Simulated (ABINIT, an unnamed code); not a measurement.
Two runs on Y2CN2O2 (P-3m1).

```xyz
7
Lattice="3.6990 0.0000 0.0000 -1.8495 3.2034 0.0000 0.0000 0.0000 8.1689" Properties=species:S:1:pos:R:3 pbc="T T T"
Y     0.0000    2.1356    5.5346
Y     1.8495    1.0678    2.6343
C     0.0000    0.0000    0.0000
N     0.0000    0.0000    1.2266
N     0.0000    0.0000    6.9423
O     0.0000    2.1356    3.2403
O     1.8495    1.0678    4.9286
```

The cell and positions are those that the Materials Project relaxed with its own functionals (PBE, PBE+U or r2SCAN), kept fixed.

The first (ABINIT, G0W0 on LDA, norm-conserving files, 3×3×1 mesh, 88 bands, screening to 114.3 eV, Godby-Needs plasmon pole) moved the gap on the mesh from 3.73 eV to 5.19 eV.

What gap does the second give (ABINIT, G0W0 on LDA, norm-conserving files, 3×3×1 mesh, 88 bands, screening to 114.3 eV, Engel-Farid plasmon pole)?

5.19 eV, that is −0.001 eV from the first. These two treatments agree here; that need not hold for other pole counts or grids.

In the G0W0 run levels were corrected at 1 k point alone, so a gap called «on the mesh» is the least over those, and an edge elsewhere would be missed.

The 3×3×1 mesh is coarse for this cell, which bears on the long-range parts of exchange and screening.

Measured cost of this study's runs, whether or not they are used above (ABINIT, LDA, Y2CN2O2, 7 atoms, cutoff 37 Ha), on shared hosts:

| run | k-mesh | bands | screening cutoff | frequencies | hardware | runs | wall time |
| --- | --- | --- | --- | --- | --- | --- | --- |
| SCF | 6×6×4 | – | – | – | 4 MPI ranks of Intel Xeon Platinum 8488C (Sapphire Rapids) | 1 | 66 s |
| states at fixed density | 3×3×1 | 199 | – | – | 3 MPI ranks of Intel Xeon Platinum 8488C (Sapphire Rapids) | 1 | 59 s |
| screening | 3×3×1 | 88 | 4.2 Ha | plasmon pole | 4 MPI ranks of Intel Xeon Platinum 8488C (Sapphire Rapids) | 1 | 14 s |
| G0W0 self-energy | 3×3×1 | 88 | 4.2 Ha | plasmon pole | 4 MPI ranks of Intel Xeon Platinum 8488C (Sapphire Rapids) | 2 | 4.8 to 5.6 s each |

Each time is that of one step. Some steps read the files of earlier runs, which need not all be listed here.

[Paths, hosts, dates, memory and timing lines, banners, echoed tables and standing remarks are left out of the program output.]

[Logs are printed without paths, hosts, clocks, repeated set-up lines and the standing remarks that a program may print on its own settings, such as how far it seeks lower states.]

[Runs of the session that timed out or met a known fault of the program may be left out.]

[Hosts, paths, dates, database ids (printed as entryN), source tags and the programs' standing remarks are cut or masked in the printed files.]

[G0W0 gaps are taken among the corrected bands and points alone; a level outside them can change the order at an edge.]

[Where the unnamed code stands beside ABINIT at settings called matched, ABINIT's density can come from a denser mesh and the files from another edition; pairs whose starting gaps differed by over 0.03 eV were left out, so agreement reads better than it is.]
